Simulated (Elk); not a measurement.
# BaTiO3: convergence and level of theory in optics

Settings are changed, step by step, from a base run on BaTiO3.

Program: Elk 11.2.3 (patched build). Level of theory: DFT, LDA, all-electron APW+lo, Dirac cores, scalar-relativistic bands, independent-particle optical response without local fields. Results are calculated unless marked as measured.

**1. Starting point**

The structure is tetragonal, space group P4/mmm (No. 123). The conventional cell has a = 4.000 Å, b = 4.000 Å, c = 4.018 Å, α = 90.00°, β = 90.00°, γ = 90.00°. Ba has 12 O at 2.83 Å nearest. Nearest to Ti lie 6 O at 2.00 to 2.01 Å. Nearest to O lie 2 Ti at 2.00 Å and 4 Ba at 2.83 Å. Nearest to O lie 2 Ti at 2.01 Å and 4 Ba at 2.83 Å. Farther neighbours and most contacts between anions are not listed.

**2. Ground state**

First the ground state: is it a metal or has it a gap?

This step: DFT, LDA, all-electron APW+lo, Dirac cores, scalar-relativistic bands, ground state (Elk 11.2.3 (patched build)).

elk.in reads:

```
tasks
  0
  120

xctype
  3

nempty
  8

lorbcnd
  .true.

rgkmax
  7.0

swidth
  0.0018375

maxscl
  100

epsengy
  1e-05

sppath
  './'

avec
  7.558526553278 0.000000000000 0.000000000000
  0.000000000000 7.558526553278 0.000000000000
  0.000000000000 0.000000000000 7.592919568746

atoms
  3
  'Ba.in'
  1
  0.000000000000 0.000000000000 0.000000000000   0.000 0.000 0.000
  'Ti.in'
  1
  0.500000000000 0.500000000000 0.500000000000   0.000 0.000 0.000
  'O.in'
  3
  0.000000000000 0.500000000000 0.500000000000   0.000 0.000 0.000
  0.500000000000 0.000000000000 0.500000000000   0.000 0.000 0.000
  0.500000000000 0.500000000000 0.000000000000   0.000 0.000 0.000

ngridk
  6 6 6
```

Started as:

```bash
$ OMP_NUM_THREADS=4 elk
```

Numbers of over 12 decimals in the logs are rounded to 6 here.

Log:

```text
┌─────────────────────────┐
│ Elk code version 11.2.3 │
└─────────────────────────┘

All units are atomic (Hartree, Bohr, etc.)

┌─────────────────────────────────────────────────┐
│ Ground-state run starting from atomic densities │
└─────────────────────────────────────────────────┘

Lattice vectors :
   7.558526553       0.000000000       0.000000000
   0.000000000       7.558526553       0.000000000
   0.000000000       0.000000000       7.592919569

Reciprocal lattice vectors :
  0.8312711827       0.000000000       0.000000000
[...]
interstitial                :    7.114446475
 muffin-tins (core leakage)
  species : 1 (Ba)
[...]
species : 2 (Ti)
[...]
species : 3 (O)
[...]
atom 2                    :    7.120935892     ( -0.4255685818E-05)
   atom 3                    :    7.117723868     ( -0.4255741272E-05)
 total in muffin-tins        :    94.88555353
 total calculated charge     :    101.9996995
 total charge                :    102.0000000
 error                       :   0.3004802375E-03

┌──────────────────────────────┐
│ Self-consistent loop stopped │
└──────────────────────────────┘

Wrote STATE.OUT
[key lines of the parts left out:]
total energy                :     -9209.9180040507
```

Elapsed: 33 s, on 4 threads of Arm Neoverse V1, shared host; peak memory 0.2 GiB.

Read-outs, printed or worked out from the files:

| Property | Result |
| --- | --- |
| total energy | -9210 Ha |
| Fermi energy | 7.667 eV |
| DOS at the Fermi level | 1.37e-7 states/eV/cell |
| gap on the k-mesh | 1.687 eV |
| direct gap on the mesh | 1.819 eV |

There is a gap, 1.69 eV on this mesh (points off the mesh can give less), so no carriers' term is needed.

**3. Independent particles**

The spectrum is a sum over vertical transitions between filled and empty bands at the fixed density, so many empty bands are needed.

This step: DFT, LDA, all-electron APW+lo, Dirac cores, scalar-relativistic bands, independent-particle optical response without local fields (Elk 11.2.3 (patched build)).

elk.in: that of step 2 with these lines changed.

```diff
@@ -1,4 +1,7 @@
 tasks
-  0
-  120
+  121
+
+optcomp
+  1 1
+  3 3
 
@@ -17,9 +20,7 @@
 swidth
-  0.0018375
+  0.0055124
 
-maxscl
-  100
-
-epsengy
-  1e-05
+wplot
+  400 100 0
+  0.0 0.58799
```

Started as:

```bash
$ OMP_NUM_THREADS=4 elk
```

Log:

```text
┌─────────────────────────────────┐
│ Elk code version 11.2.3 started │
└─────────────────────────────────┘

┌────────────────────┐
│ Current task : 121 │
└────────────────────┘
Info(checkmt): changed muffin-tin radius of species 2 (Ti) from   2.4000 to   2.1310
Info(checkmt): changed muffin-tin radius of species 3 (O) from   1.8000 to   1.5983

Info(dielectric):
 dielectric tensor written to EPSILON_ij.OUT
 optical conductivity written to SIGMA_ij.OUT
 for components
  i = 1, j = 1
  i = 3, j = 3

┌──────────────────┐
│ Elk code stopped │
└──────────────────┘
```

Elapsed: 1.8 s, on 4 threads; peak memory 0.04 GiB.

Read-outs, printed or worked out from the files:

- electronic dielectric constant ε∞, mean over x, y and z (by symmetry where fewer were run): 6.981

The Im ε has structure finer than the step of the table below, so its rows give means over 0.5 eV, whole bins alone (the curve runs from 0 to 16.0 eV). Peaks (eV: height): E ∥ x 3.48: 7.61, 4.16: 8.48, 8.32: 6.02, 10.12: 4.91; E ∥ z 3.48: 7.50, 4.20: 8.29, 8.32: 5.73, 10.12: 4.96.

Sum at mesh points, not converged in k; values under the direct gap are tails of Lorentzian lines. The Im ε by photon energy; means over each step:

```csv
photon energy (eV),E ∥ x,E ∥ z
0.5,0.0527,0.0525
1.0,0.132,0.132
1.5,0.402,0.406
2.0,1.51,1.50
2.5,2.37,2.38
3.0,4.08,4.09
3.5,6.91,6.83
4.0,7.67,7.57
4.5,6.18,6.14
5.0,3.65,3.69
5.5,3.17,3.14
6.0,2.88,2.97
6.5,3.45,3.39
7.0,3.93,3.90
7.5,3.80,3.88
8.0,4.85,4.76
8.5,4.98,4.78
9.0,4.42,4.39
9.5,4.01,4.03
10.0,4.43,4.46
10.5,3.46,3.43
11.0,3.38,3.37
11.5,2.65,2.65
12.0,2.32,2.36
12.5,1.66,1.68
13.0,1.59,1.62
13.5,1.23,1.23
14.0,0.963,0.973
14.5,1.02,0.979
15.0,1.10,1.07
15.5,1.42,1.39
```

**4. RPA with local fields**

The induced potential is part of this response.

This step: DFT, LDA, all-electron APW+lo, Dirac cores, scalar-relativistic bands, RPA, optical limit (Elk 11.2.3 (patched build)).

elk.in: that of step 3 with these lines changed.

```diff
@@ -1,3 +1,9 @@
 tasks
-  121
+  320
+
+fxctype
+  1
+
+gmaxrf
+  1.9
```

Started as:

```bash
$ OMP_NUM_THREADS=4 elk
```

Log:

```text
┌─────────────────────────────────┐
│ Elk code version 11.2.3 started │
└─────────────────────────────────┘

┌────────────────────┐
│ Current task : 320 │
└────────────────────┘
Info(checkmt): changed muffin-tin radius of species 2 (Ti) from   2.4000 to   2.1310
Info(checkmt): changed muffin-tin radius of species 3 (O) from   1.8000 to   1.5983

Info(tddftlr):
 Dielectric tensor written to EPSILON_TDDFT_ij.OUT
 Inverse written to EPSINV_TDDFT_ij.OUT
 Macroscopic part written to EPSM_TDDFT_ij.OUT
 for components
  i = 1, j = 1
  i = 3, j = 3

 Faraday angle parameters Δδ and Δβ written to FARADAY.OUT
 MOKE Kerr angle written to KERR_TDDFT.OUT
 Magnetic linear dichroism (MLD) spectrum written to MLD.OUT

 Note that the q-vector is zero and therefore the head of the
 tensor is a 3 × 3 matrix and the wings are 3 × ngrf matrices

┌──────────────────┐
│ Elk code stopped │
└──────────────────┘
```

Wall time 4 min (4 threads); peak memory 0.15 GiB.

This step gave:

* electronic dielectric constant ε∞, mean over x, y and z (by symmetry where fewer were run): 6.714

The runs together, line E ∥ x. Im ε, E ∥ x against photon energy; read off at these points:

```csv
photon energy (eV),base run,RPA with local fields
0.00,0,-
0.50,0.0518,0.0493
1.00,0.128,0.122
1.50,0.345,0.326
2.00,1.71,1.61
2.50,2.51,2.34
3.00,4.00,3.68
3.50,7.56,7.17
4.00,7.96,7.66
4.16,8.48,8.39
4.20,8.47,8.45
4.50,6.15,6.52
5.00,3.39,3.59
5.50,3.25,3.44
6.00,2.95,3.08
6.50,3.10,3.23
7.00,4.27,4.36
7.50,3.49,3.63
8.00,4.61,4.64
8.32,6.02,5.82
8.50,4.52,4.39
9.00,4.33,4.07
9.50,3.84,3.53
10.00,4.50,3.97
10.12,4.91,4.41
10.50,3.06,2.81
11.00,3.45,3.23
11.50,2.59,2.39
12.00,2.38,2.24
12.50,1.62,1.54
13.00,1.67,1.55
13.50,1.19,1.17
14.00,0.888,0.905
14.50,0.998,0.990
15.00,1.03,0.992
15.50,1.49,1.18
```

ε∞ goes from 6.98 to 6.71, at 7.9 times the base run's time with the bands' step included (this step alone took 4 min, against 1.8 s).

**5. Ground state with PBE**

The potential changes, so the ground state is converged anew from the last density.

This step: DFT, PBE, all-electron APW+lo, Dirac cores, scalar-relativistic bands, ground state (Elk 11.2.3 (patched build)).

elk.in: that of step 4 with these lines changed.

```diff
@@ -1,16 +1,7 @@
 tasks
-  320
-
-fxctype
   1
-
-gmaxrf
-  1.9
-
-optcomp
-  1 1
-  3 3
+  120
 
 xctype
-  3
+  20
 
@@ -26,7 +17,9 @@
 swidth
-  0.0055124
+  0.0018375
 
-wplot
-  400 100 0
-  0.0 0.58799
+maxscl
+  100
+
+epsengy
+  1e-05
```

Started as:

```bash
$ OMP_NUM_THREADS=4 elk
```

Log:

```text
                    :    52.00000000
 valence                     :    50.00000000
 interstitial                :    7.113050586
 muffin-tins (core leakage)
  species : 1 (Ba)
   atom 1                    :    53.78781329     (  0.5269432528E-05)
  species : 2 (Ti)
   atom 1                    :    19.73711735     ( -0.2016980218E-06)
  species : 3 (O)
   atom 1                    :    7.121742148     ( -0.1478067473E-06)
[...]
total in muffin-tins        :    94.88694941
[...]
interstitial                :    7.028185894
 muffin-tins (core leakage)
  species : 1 (Ba)
[...]
species : 2 (Ti)
[...]
species : 3 (O)
[...]
atom 2                    :    7.154932218     ( -0.1573047590E-06)
   atom 3                    :    7.151769404     ( -0.1573543433E-06)
 total in muffin-tins        :    94.97181411
 total calculated charge     :    101.9996679
 total charge                :    102.0000000
 error                       :   0.3321089579E-03

┌──────────────────────────────┐
│ Self-consistent loop stopped │
└──────────────────────────────┘

Wrote STATE.OUT
[key lines of the parts left out:]
total energy                :     -9219.2882317872
```

Run time: 40 s. Hardware: 4 threads; peak memory 0.21 GiB; 2.5 min of CPU time.

Read-outs, printed or worked out from the files:

| Quantity | Value |
| --- | --- |
| total energy | -9219 Ha |
| Fermi energy | 8.055 eV |
| DOS at the Fermi level | 5.15e-8 states/eV/cell |
| gap on the k-mesh | 1.787 eV |
| direct gap on the mesh | 1.922 eV |

With PBE the gap on the mesh is 1.79 eV, against 1.69 eV in the first ground state.

**6. Functional PBE**

Another local or semilocal functional on the same cell shows how much of the result is the choice of functional.

This step: DFT, PBE, all-electron APW+lo, Dirac cores, scalar-relativistic bands, independent-particle optical response without local fields (Elk 11.2.3 (patched build)).

elk.in: that of step 5 with these lines changed.

```diff
@@ -1,4 +1,7 @@
 tasks
-  1
-  120
+  121
+
+optcomp
+  1 1
+  3 3
 
@@ -17,9 +20,7 @@
 swidth
-  0.0018375
+  0.0055124
 
-maxscl
-  100
-
-epsengy
-  1e-05
+wplot
+  400 100 0
+  0.0 0.58799
```

Started as:

```bash
$ OMP_NUM_THREADS=4 elk
```

Log:

```text
┌─────────────────────────────────┐
│ Elk code version 11.2.3 started │
└─────────────────────────────────┘

Info(readinput): the functional depends on the density's gradient
 muffin-tin radial points multiplied by    2.00000
 (not where nrmtscf is given)

┌────────────────────┐
│ Current task : 121 │
└────────────────────┘
Info(checkmt): changed muffin-tin radius of species 2 (Ti) from   2.4000 to   2.1310
Info(checkmt): changed muffin-tin radius of species 3 (O) from   1.8000 to   1.5983

Info(dielectric):
 dielectric tensor written to EPSILON_ij.OUT
 optical conductivity written to SIGMA_ij.OUT
 for components
  i = 1, j = 1
  i = 3, j = 3

┌──────────────────┐
│ Elk code stopped │
└──────────────────┘
```

Wall time 2 s (4 threads); peak memory 0.04 GiB; 7.9 s of CPU time.

Read-outs, printed or worked out from the files:

- electronic dielectric constant ε∞, mean over x, y and z (by symmetry where fewer were run): 6.723

The Im ε, E ∥ x has structure finer than the step of the table below, so its rows give means over 0.5 eV, whole bins alone (the curve runs from 0 to 16.0 eV). Peaks (eV: height): base run 3.48: 7.61, 4.16: 8.48, 8.32: 6.02, 10.12: 4.91; functional PBE 3.52: 7.39, 4.20: 8.50, 8.44: 5.37, 10.20: 4.74.

The runs together, line E ∥ x. Table of Im ε, E ∥ x by photon energy; means over each step:

```csv
photon energy (eV),base run,functional PBE
0.5,0.0527,0.0461
1.0,0.132,0.112
1.5,0.402,0.286
2.0,1.51,1.21
2.5,2.37,2.13
3.0,4.08,3.56
3.5,6.91,6.61
4.0,7.67,7.49
4.5,6.18,6.42
5.0,3.65,3.75
5.5,3.17,3.05
6.0,2.88,2.91
6.5,3.45,3.36
7.0,3.93,3.66
7.5,3.80,3.73
8.0,4.85,4.33
8.5,4.98,4.70
9.0,4.42,4.46
9.5,4.01,3.96
10.0,4.43,4.26
10.5,3.46,3.54
11.0,3.38,3.25
11.5,2.65,2.62
12.0,2.32,2.26
12.5,1.66,1.66
13.0,1.59,1.51
13.5,1.23,1.20
14.0,0.963,0.941
14.5,1.02,0.918
15.0,1.10,0.982
15.5,1.42,1.21
```

ε∞ goes from 6.98 to 6.72, at about the same cost with the bands' step included (this step alone took 2 s, against 1.8 s).

**7. Ground state with TB-mBJ**

This step: DFT, mBJ, all-electron APW+lo, Dirac cores, scalar-relativistic bands, ground state (Elk 11.2.3 (patched build)).

elk.in: that of step 6 with these lines changed.

```diff
@@ -1,10 +1,10 @@
 tasks
-  121
-
-optcomp
-  1 1
-  3 3
+  1
+  120
 
 xctype
-  20
+  100 208 12
+
+metagga
+  .true.
 
@@ -20,7 +20,9 @@
 swidth
-  0.0055124
+  0.0018375
 
-wplot
-  400 100 0
-  0.0 0.58799
+maxscl
+  100
+
+epsengy
+  1e-05
```

Started as:

```bash
$ OMP_NUM_THREADS=4 elk
```

Log:

```text
ffin-tins (core leakage)
  species : 1 (Ba)
   atom 1                    :    53.79246236     (  0.5305553813E-05)
  species : 2 (Ti)
   atom 1                    :    19.71564274     ( -0.1104722713E-07)
  species : 3 (O)
   atom 1                    :    7.156498963     (  0.8287209718E-07)
[...]
total in muffin-tins        :    94.97443862
 total calculated charge     :    101.9996659
 total charge                :    102.0000000
 error                       :   0.3340722031E-03

[...]
muffin-tins (core leakage)
  species : 1 (Ba)
[...]
species : 2 (Ti)
[...]
species : 3 (O)
[...]
atom 2                    :    7.281831462     (  0.6542431086E-07)
   atom 3                    :    7.278392551     (  0.6537194874E-07)
 total in muffin-tins        :    95.29781742
 total calculated charge     :    101.9995754
 total charge                :    102.0000000
 error                       :   0.4245521630E-03

Tran-Blaha '09 constant c :    1.374844800

┌──────────────────────────────┐
│ Self-consistent loop stopped │
└──────────────────────────────┘

Wrote STATE.OUT
[key lines of the parts left out:]
total energy                :     -8952.3118266608
```

Wall time 2.8 min (4 threads); peak memory 0.49 GiB.

Read-outs, printed or worked out from the files:

| Quantity | Value |
| --- | --- |
| Fermi energy | 8.911 eV |
| DOS at the Fermi level | 2.01e-9 states/eV/cell |
| gap on the k-mesh | 2.366 eV |
| direct gap on the mesh | 2.539 eV |

With TB-mBJ the gap on the mesh is 2.37 eV, against 1.69 eV in the first ground state.

**8. Functional TB-mBJ**

TB-mBJ opens gaps towards measured values at semilocal cost, and tends to narrow the bands.

This step: DFT, mBJ, all-electron APW+lo, Dirac cores, scalar-relativistic bands, independent-particle optical response without local fields (Elk 11.2.3 (patched build)).

elk.in: that of step 7 with these lines changed.

```diff
@@ -1,4 +1,7 @@
 tasks
-  1
-  120
+  121
+
+optcomp
+  1 1
+  3 3
 
@@ -20,9 +23,7 @@
 swidth
-  0.0018375
+  0.0055124
 
-maxscl
-  100
-
-epsengy
-  1e-05
+wplot
+  400 100 0
+  0.0 0.58799
```

Started as:

```bash
$ OMP_NUM_THREADS=4 elk
```

Log:

```text
┌─────────────────────────────────┐
│ Elk code version 11.2.3 started │
└─────────────────────────────────┘

Info(readinput): parameters set by metagga option
 lmaxi : 2
 gmaxvr :    16.00000000
 nrmtscf :    3.000000000
 msmgmt : 4
 epspot :    1000000.000
 epsengy :   0.1000000000E-05
 rminall :   0.1000000000E-04

┌────────────────────┐
│ Current task : 121 │
└────────────────────┘
Info(checkmt): changed muffin-tin radius of species 2 (Ti) from   2.4000 to   2.1310
Info(checkmt): changed muffin-tin radius of species 3 (O) from   1.8000 to   1.5983

Info(dielectric):
 dielectric tensor written to EPSILON_ij.OUT
 optical conductivity written to SIGMA_ij.OUT
 for components
  i = 1, j = 1
  i = 3, j = 3

┌──────────────────┐
│ Elk code stopped │
└──────────────────┘
```

Elapsed: 2.1 s, on 4 threads; peak memory 0.07 GiB; 8.6 s of CPU time.

Read-outs, printed or worked out from the files:

| Item | Value |
| --- | --- |
| electronic dielectric constant ε∞, mean over x, y and z (by symmetry where fewer were run) | 5.732 |

TB-mBJ gaps from this build of Elk lie 0.1 to 0.25 eV off published all-electron values in test cases.

The Im ε, E ∥ x has structure finer than the step of the table below, so its rows give means over 0.5 eV, whole bins alone (the curve runs from 0 to 16.0 eV). Peaks (eV: height): base run 3.48: 7.61, 4.16: 8.48, 8.32: 6.02, 10.12: 4.91; functional TB-mBJ 4.40: 8.51, 5.92: 4.28, 10.36: 4.35.

The runs together, line E ∥ x. Im ε, E ∥ x against photon energy; means over each step:

```csv
photon energy (eV),base run,functional TB-mBJ
0.5,0.0527,0.0260
1.0,0.132,0.0575
1.5,0.402,0.105
2.0,1.51,0.206
2.5,2.37,0.703
3.0,4.08,1.64
3.5,6.91,3.62
4.0,7.67,7.36
4.5,6.18,7.83
5.0,3.65,4.93
5.5,3.17,2.83
6.0,2.88,3.83
6.5,3.45,3.16
7.0,3.93,2.37
7.5,3.80,2.75
8.0,4.85,2.80
8.5,4.98,2.63
9.0,4.42,3.74
9.5,4.01,3.63
10.0,4.43,3.90
10.5,3.46,4.04
11.0,3.38,3.00
11.5,2.65,2.51
12.0,2.32,2.04
12.5,1.66,1.94
13.0,1.59,1.35
13.5,1.23,1.15
14.0,0.963,0.745
14.5,1.02,0.671
15.0,1.10,0.678
15.5,1.42,0.633
```

ε∞ goes from 6.98 to 5.73, at 4.9 times the base run's time with the bands' step included (this step alone took 2.1 s, against 1.8 s).

**9. RPA with local fields, TB-mBJ**

Local fields let the induced charge screen the field inside the cell, which as a rule lowers ε, most along directions where the density is uneven.

This step: DFT, mBJ, all-electron APW+lo, Dirac cores, scalar-relativistic bands, RPA, optical limit (Elk 11.2.3 (patched build)).

elk.in: that of step 8 with these lines changed.

```diff
@@ -1,3 +1,9 @@
 tasks
-  121
+  320
+
+fxctype
+  1
+
+gmaxrf
+  1.9
```

Started as:

```bash
$ OMP_NUM_THREADS=4 elk
```

Log:

```text
┌─────────────────────────────────┐
│ Elk code version 11.2.3 started │
└─────────────────────────────────┘

Info(readinput): parameters set by metagga option
 lmaxi : 2
 gmaxvr :    16.00000000
 nrmtscf :    3.000000000
 msmgmt : 4
 epspot :    1000000.000
 epsengy :   0.1000000000E-05
 rminall :   0.1000000000E-04

┌────────────────────┐
│ Current task : 320 │
└────────────────────┘
Info(checkmt): changed muffin-tin radius of species 2 (Ti) from   2.4000 to   2.1310
Info(checkmt): changed muffin-tin radius of species 3 (O) from   1.8000 to   1.5983

Info(tddftlr):
 Dielectric tensor written to EPSILON_TDDFT_ij.OUT
 Inverse written to EPSINV_TDDFT_ij.OUT
 Macroscopic part written to EPSM_TDDFT_ij.OUT
 for components
  i = 1, j = 1
  i = 3, j = 3

 Faraday angle parameters Δδ and Δβ written to FARADAY.OUT
 MOKE Kerr angle written to KERR_TDDFT.OUT
 Magnetic linear dichroism (MLD) spectrum written to MLD.OUT

 Note that the q-vector is zero and therefore the head of the
 tensor is a 3 × 3 matrix and the wings are 3 × ngrf matrices

┌──────────────────┐
│ Elk code stopped │
└──────────────────┘
```

Elapsed: 7.7 min, on 4 threads; peak memory 0.3 GiB; 30 min of CPU time.

Numbers from this step:

| Property | Result |
| --- | --- |
| electronic dielectric constant ε∞, mean over x, y and z (by symmetry where fewer were run) | 5.476 |

TB-mBJ gaps from this build of Elk lie 0.1 to 0.25 eV off published all-electron values in test cases.

(Continued in part 2 of 2.)

[Machine, clock and banner lines and Python warnings are left out of the logs.]

[Logs are printed without paths, hosts, clocks, repeated set-up lines and the standing remarks that a program may print on its own settings, such as how far it seeks lower states.]

[Hosts, paths, dates, database ids (printed as entryN), source tags and the programs' standing remarks are cut or masked in the printed files.]
